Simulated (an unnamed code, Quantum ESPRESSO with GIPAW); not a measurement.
# NMR parameters of a model of borosilicate glass, Si4B2Ca5O16

Aim: build a small model, relax it by DFT, and compute the NMR parameters of every atom, sorted by its surroundings. The system is a borosilicate glass of 27 atoms, Si4B2Ca5O16. Measured values for like units in real glasses exist for 11B in B[3]; they stand at the end.

Report form: the programs' logs are mostly left out.

## 1. Field gradients

Quadrupolar couplings follow from the ground-state density, with its shape near the nuclei restored by PAW, so they come from a single point.

This step: DFT, PBE, plane waves, PAW, scalar-relativistic, field gradients; PAW set soft_1, on the relaxed atoms.

The input, input.yaml:

```yaml
crystal:
  lattice:
    - [7.12662909, -0.39199934, -0.17050551]
    - [-0.39199934, 7.50663179, 0.27622189]
    - [-0.17050551, 0.27622189, 7.02453593]
  atoms:
    - { symbol: Si, position: [0.04624928, 1.00966313, 0.94450932] }
    - { symbol: Si, position: [0.18773245, 0.68213748, 0.17070061] }
    - { symbol: Si, position: [0.93265585, 0.30134979, 0.19190721] }
    - { symbol: Si, position: [0.32090705, 0.20968802, 0.70099003] }
    - { symbol: B, position: [0.74382564, 0.72139158, 0.56416413] }
    - { symbol: B, position: [0.62551681, 0.20866755, 0.96530881] }
    - { symbol: Ca, position: [0.02629509, 0.96353817, 0.44165208] }
    - { symbol: Ca, position: [0.86818639, 0.35129953, 0.6714395] }
[... 15 atom lines left out ...]
    - { symbol: O, position: [0.58261468, 0.05706863, 0.07004949] }
    - { symbol: O, position: [0.87399537, 0.0397259, 0.79488225] }
    - { symbol: O, position: [0.58576964, 0.72919465, 0.67056099] }
    - { symbol: O, position: [0.24282462, 0.02096109, 0.83094614] }
  symmetry: { detect: false }
kpoints:
  mp_grid: { grid: [2, 2, 2] }
scf:
  occupations: { method: fixed }
hamiltonian:
  xc: pbe
  pseudopotentials: { kind: paw, frozen_core: stored, paw: { folder: soft_1 } }
output:
  forces: true
  stress: true
  efg: { quadrupole_moments_barn: { B: 0.04059, Ca: -0.0408, O: -0.02558 } }
  write_density: true
  write_potential: true
  elf: true
  volumetric_format: npy
```

Started as:

```console
$ dft run input.yaml --threads 4 --pin off --max-ram 14336MiB --backend cpu --events-out ev --progress --plain --runs-dir out
```

Wall time 11 s (4 threads of Arm Neoverse V1, shared host); peak memory 1.2 GiB.

The largest coupling is 6.6 MHz, on Ca10 (Ca[6]).

## 2. The SCF step for GIPAW

The magnetic response is built on the occupied wave functions of its own program, converged tightly since errors pass straight into the currents.

A patched development version of Quantum ESPRESSO. The PAW files were made with ld1.x from the pslibrary 1.0.0 recipes, with GIPAW reconstruction switched on.

The input, scf.in:

```
&control
  calculation = 'scf'
  prefix = 'x'
  outdir = './tmp/'
  pseudo_dir = './'
/
&system
  ibrav = 0
  nat = 27
  ntyp = 4
  ecutwfc = 50
  ecutrho = 330
  nbnd = 84
  nosym = .true.
/
&electrons
  conv_thr = 1.0d-09
  mixing_beta = 0.7
  electron_maxstep = 100
/
ATOMIC_SPECIES
  Si 28.085 Si.pbe-n-kjpaw_psl.1.0.0-gipaw.UPF
  B 10.810 B.pbe-n-kjpaw_psl.1.0.0-gipaw.UPF
  Ca 40.078 Ca.pbe-spn-kjpaw_psl.1.0.0-gipaw.UPF
  O 15.999 O.pbe-n-kjpaw_psl.1.0.0-gipaw.UPF
CELL_PARAMETERS angstrom
  7.12662909 -0.39199934 -0.17050551
  -0.39199934 7.50663179 0.27622189
  -0.17050551 0.27622189 7.02453593
ATOMIC_POSITIONS crystal
  Si 0.04624928 1.00966313 0.94450932
  Si 0.18773245 0.68213748 0.17070061
  Si 0.93265585 0.30134979 0.19190721
  Si 0.32090705 0.20968802 0.70099003
  B 0.74382564 0.72139158 0.56416413
  B 0.62551681 0.20866755 0.96530881
  Ca 0.02629509 0.96353817 0.44165208
  Ca 0.86818639 0.35129953 0.67143950
[... 15 atom lines left out ...]
  O 0.58261468 0.05706863 0.07004949
  O 0.87399537 0.03972590 0.79488225
  O 0.58576964 0.72919465 0.67056099
  O 0.24282462 0.02096109 0.83094614
K_POINTS automatic
  2 2 2 1 1 1
```

Started as:

```console
$ mpirun -np 4 pw.x -nk 2 -in scf.in > scf.out
```

## 3. Magnetic response

Linear response to a magnetic field of long wavelength gives the induced current, and from it the shielding tensor of every atom at once.

The input, nmr.in:

```
&inputgipaw
  job = 'nmr'
  prefix = 'x'
  tmp_dir = './tmp/'
  restart_mode = 'from_scratch'
  verbosity = 'low'
  q_gipaw = 0.01
  spline_ps = .true.
  conv_threshold = 1.0d-12
  use_nmr_macroscopic_shape = .false.
  pawproj(1) = .true.
  pawproj(2) = .true.
  pawproj(3) = .true.
  pawproj(4) = .true.
/
```

Started as:

```console
$ mpirun -np 4 gipaw.x -in nmr.in > nmr.out
```

This build of gipaw.x prints that it isn't audited and that its numbers are no references by themselves.

The f-sum rule, a check on cutoff and mesh, is missed by at most 0.062 electrons on its diagonal, or 0.002 an atom.

## 4. NMR parameters atom by atom

To read the numbers as a spectroscopist would, each atom is sorted by its first and second neighbours.

Shifts follow from reference lines fitted to measured solids with this functional and these files. 29Si: δ = (307.6 − σ) / 1.246, zero at TMS, fitted to 11 measured sites in Al2Si2O5(OH)4, Al2SiO5, BaSiO3, Li2Si2O5, LiAlSi2O6, Mg3Si4O10(OH)2, Na2Si2O5, SiO2 and SrLi2SiO4 and others, with a scatter of 1.4 ppm (standard error over the points kept); 11B: δ = (94.1 − σ) / 0.982, zero at BF3·OEt2, fitted to 4 measured sites in BN, Ca(BH4)2, CaB2Si2O8 and Na2Al2B2O7, with a scatter of 0.19 ppm (standard error over the points kept). Those crystals were relaxed in atoms and cell by the unnamed code on the PAW set used for this model (soft_1). The σ that goes into the lines is σ_iso plus the shape term of a spherical sample, 7.4 ppm here. No line is used for 43Ca: fewer than four measured compounds were at hand. The silicon line rests on four-coordinate oxides alone. NaBH4 (an ordered model of a disordered phase, 8 ppm off the line) was left out of the boron fit.

The shieldings hold no macroscopic shape term. Neighbours count within bond cut-offs, each next neighbour once, also across a shared edge; Qn counts bridges to any network cation, and angles are those at anions between two network cations; modifiers count anions within a fixed reach (Li 2.6, Na and Ca 3.0, Sr 3.2, Ba 3.4, K 3.45 Å to O), and bonds to H stay out of an anion's mean; (×n) marks like atoms. Qn is a tetrahedron with n bridging anions; a number in brackets is a coordination number. C_Q is for 11B, 17O and 43Ca.

```
atom       surroundings         further  mean bond (Å)  bridge angle (°)  σ_iso (ppm)  span (ppm)  δ_iso (ppm)  C_Q (MHz)   η_Q
 Si1                 Q3       next 3 Si          1.643               129        404.1        88.3        -83.4          -     -
 Si2                 Q2       next 2 Si          1.651               146        416.0       120.9        -93.0          -     -
 Si3                 Q3  next 1 B, 2 Si          1.643               140        415.8        84.3        -92.8          -     -
 Si4                 Q2  next 1 B, 1 Si          1.643               125        403.1       114.9        -82.6          -     -
  B5               B[3]               -          1.396                 -         65.2         7.4         21.9       2.50  0.03
  B6               B[3]       next 2 Si          1.389               125         71.0        52.7         15.9       2.42  0.52
 Ca7              Ca[7]               -          2.514                 -         1068         119            -      -5.22  0.53
 Ca8              Ca[6]               -          2.398                 -         1064          81            -       2.74  0.38
 Ca9              Ca[6]               -          2.469                 -         1070          66            -      -3.54  0.08
Ca10              Ca[6]               -          2.424                 -         1045         159            -       6.63  0.57
Ca11              Ca[6]               -          2.493                 -         1112          73            -      -3.17  0.30
 O12   bridging Si-O-Si               -          1.633               161        207.9        98.4            -      -6.51  0.07
 O13    bridging B-O-Si       near 1 Ca          1.552               121        158.7        72.9            -      -4.79  0.05
 O14  non-bridging Si-O       near 3 Ca          1.630                 -        114.9        39.4            -      -3.47  0.13
 O15  non-bridging Si-O       near 2 Ca          1.598                 -        104.2       102.5            -      -2.56  0.47
 O16  non-bridging Si-O       near 3 Ca          1.616                 -        127.6        76.9            -      -3.10  0.18
 O17   bridging Si-O-Si       near 1 Ca          1.668               137        180.0        49.8            -      -5.51  0.27
 O18  non-bridging Si-O       near 2 Ca          1.608                 -        116.3       104.5            -      -3.44  0.39
 O19  non-bridging Si-O       near 2 Ca          1.612                 -         93.8       102.3            -      -3.18  0.45
 O20   bridging Si-O-Si       near 1 Ca          1.689               130        169.1        45.4            -      -5.10  0.54
 O21   non-bridging B-O       near 3 Ca          1.398                 -         63.2       205.2            -       4.41  0.65
 O22   non-bridging B-O       near 3 Ca          1.397                 -         37.7       213.2            -       4.46  0.63
 O23    bridging B-O-Si       near 1 Ca          1.545               129        164.2       100.2            -      -5.41  0.65
 O24   non-bridging B-O       near 2 Ca          1.325                 -         70.9       202.7            -       4.34  0.59
 O25  non-bridging Si-O       near 3 Ca          1.601                 -        132.2        32.0            -      -2.62  0.35
 O26   non-bridging B-O       near 3 Ca          1.394                 -         62.3       148.8            -      -3.40  0.97
 O27   bridging Si-O-Si       near 1 Ca          1.663               121        168.1        55.2            -      -4.10  0.84
```

Gathered by surroundings (P_Q = |C_Q| (1 + η²/3)^½):

```
nucleus       surroundings  atoms  scale  mean (ppm)     range (ppm)  mean P_Q (MHz)
   29Si                 Q2      2  δ_iso       -87.8  -93.0 to -82.6               -
   29Si                 Q3      2  δ_iso       -88.1  -92.8 to -83.4               -
    11B               B[3]      2  δ_iso        18.9    15.9 to 21.9            2.52
    17O   non-bridging B-O      4  σ_iso        58.5    37.7 to 70.9            4.48
    17O  non-bridging Si-O      6  σ_iso       114.8   93.8 to 132.2            3.12
    17O    bridging B-O-Si      2  σ_iso       161.4  158.7 to 164.2            5.29
    17O   bridging Si-O-Si      4  σ_iso       181.3  168.1 to 207.9            5.50
   43Ca              Ca[7]      1  σ_iso        1068               -            5.46
   43Ca              Ca[6]      4  σ_iso        1073    1045 to 1112            4.14
```

Simulated spectrum: 29Si MAS at 15 kHz, 9.4 T (79.6 MHz), lines broadened by 6 ppm; rigid lattice, with dipolar and J couplings left out.

δ (ppm), intensity and a bar:
```
    -58.2       0.00 
    -59.9       0.00 
    -61.6       0.00 
    -63.3       0.01 
    -65.0       0.01 
    -66.7       0.01 
    -68.4       0.01 
    -70.1       0.02 
    -71.8       0.02 
    -73.5       0.03 #
    -75.2       0.04 #
    -76.9       0.09 ###
    -78.6       0.25 #######
    -80.3       0.56 #################
    -82.0       0.90 ###########################
    -83.1       0.99 ##############################
    -83.6       0.96 #############################
    -85.3       0.68 ####################
    -87.0       0.40 ############
    -88.7       0.39 ############
    -90.4       0.65 ###################
    -92.1       0.95 #############################
    -92.8       1.00 ##############################
    -93.8       0.93 ############################
    -95.5       0.59 ##################
    -97.2       0.27 ########
    -98.9       0.10 ###
   -100.6       0.04 #
   -102.3       0.03 #
   -104.0       0.02 
   -105.7       0.02 
   -107.4       0.01 
   -109.1       0.01 
   -110.8       0.01 
   -112.5       0.01 
   -114.2       0.00 
   -115.9       0.00 
   -117.4       0.00
```

Well-separated maxima, weaker and overlapping ones left out (ppm: height): -83.1: 0.99, -92.8: 1.00.

Simulated spectrum: 11B fast MAS, 9.4 T (128.4 MHz), central transition to second order, lines broadened by 1.2 ppm; rigid lattice, with dipolar and J couplings and satellite transitions left out.

δ (ppm), intensity and a bar:
```
     24.5       0.00 
     23.4       0.00 
     22.4       0.00 
     21.3       0.01 
     20.2       0.02 #
     19.1       0.23 #######
     18.1       0.74 ######################
     18.0       0.74 ######################
     17.0       0.50 ###############
     15.9       0.41 ############
     14.8       0.50 ###############
     13.7       0.54 ################
     12.6       0.56 #################
     11.6       0.59 ##################
     10.5       0.64 ###################
      9.4       0.76 #######################
      8.3       0.93 ############################
      7.6       1.00 ##############################
      7.2       0.95 #############################
      6.2       0.50 ###############
      5.1       0.45 #############
      4.0       0.51 ###############
      3.5       0.55 #################
      2.9       0.48 ##############
      1.8       0.29 #########
      0.8       0.24 #######
     -0.3       0.22 #######
     -1.4       0.19 ######
     -2.5       0.12 ####
     -3.6       0.06 ##
     -4.6       0.05 ##
     -5.7       0.05 #
     -6.8       0.04 #
     -7.9       0.01 
     -9.0       0.00 
    -10.0       0.00 
    -11.1       0.00 
    -12.2       0.00 
    -13.2       0.00
```

Well-separated maxima, weaker and overlapping ones left out (ppm: height): 18.1: 0.74, 7.6: 1.00, 3.5: 0.55.

## 5. Beside measured glasses

The compositions differ from the model's, so these are comparisons of like units and no test of the model as a whole.

```
nucleus  unit  quantity  model, mean  atoms  measured                                      in                                                                                                                                                                              source
    11B  B[3]     δ_iso     18.9 ppm      2  17.4 ppm  0.124Na2O–0.124CaO–0.501B2O3–0.251SiO2  “Improved Magnetization Transfers among Quadrupolar Nuclei in Two-Dimensional Homonuclear Correlation NMR Experiments Applied to Inorganic Network Structures” (2020; pmc:7024165)
    11B  B[3]       P_Q     2.52 MHz      2  2.66 MHz  0.124Na2O–0.124CaO–0.501B2O3–0.251SiO2  “Improved Magnetization Transfers among Quadrupolar Nuclei in Two-Dimensional Homonuclear Correlation NMR Experiments Applied to Inorganic Network Structures” (2020; pmc:7024165)
```

## 6. Results

```yaml
non_bridging_anions_per_network_cation: 1.67
share_of_four_coordinate_boron: 0 of 2
29si_in_q2: 2 atoms, mean δ_iso -87.8 ppm
29si_in_q3: 2 atoms, mean δ_iso -88.1 ppm
11b_b_with_3_neighbours: 2 atoms, mean δ_iso 18.9 ppm, mean P_Q 2.52 MHz
17o_non_bridging_b_o: 4 atoms, mean σ_iso 58.5 ppm, mean P_Q 4.48 MHz
17o_non_bridging_si_o: 6 atoms, mean σ_iso 114.8 ppm, mean P_Q 3.12 MHz
17o_bridging_b_o_si: 2 atoms, mean σ_iso 161.4 ppm, mean P_Q 5.29 MHz
17o_bridging_si_o_si: 4 atoms, mean σ_iso 181.3 ppm, mean P_Q 5.50 MHz
43ca_ca_with_7_neighbours: 1 atom, mean σ_iso 1068 ppm, mean P_Q 5.46 MHz
43ca_ca_with_6_neighbours: 4 atoms, mean σ_iso 1073 ppm, mean P_Q 4.14 MHz
```

What this shows: The 27 atoms fall into 9 classes of surroundings; 29Si covers δ_iso -93.0 to -82.6 ppm over Q2 and Q3. The mean 29Si shift doesn't fall clearly at every step from Q2 to Q3 here (-0.3 ppm per bridge), as the usual order would have it; the next neighbours differ from site to site, which moves the shift too. Non-bridging oxygens have smaller couplings than bridging ones (mean P_Q 3.7 against 5.4 MHz), as their bonds to the modifiers are more ionic. The 43Ca classes overlap, and bond length explains only part of their spread (correlation with the shift (read from the shieldings) -0.54 over 5 atoms). The model's mean 11B shift in B[3] lies 1.5 ppm from the measured value. A cell this small, quenched at 20 K/ps, samples local units but gives no reliable shares of them. Strain and the lack of motion tend to raise the couplings of tetrahedral and modifier sites above measured ones. In tests on four oxide crystals this set-up gave field gradients 4 to 9 % above those of a second PAW code at oxygen, and 6 % below at Al in corundum. Semilocal functionals place the empty d states of Ca too low, which deshields neighbouring O and F too much. The k mesh (2×2×2, shifted) is coarse and was not converged for this cell.

[Logs are printed without paths, hosts, clocks, repeated set-up lines and the standing remarks that a program may print on its own settings, such as how far it seeks lower states.]

[Hosts, paths, dates, database ids (printed as entryN), source tags and the programs' standing remarks are cut or masked in the printed files.]

[Where a shifted k mesh is named, it is that of the shielding runs; field gradients and relaxations by the unnamed code can have run on the unshifted mesh.]

[This study's Quantum ESPRESSO runs used a patched development version (8.0dev).]
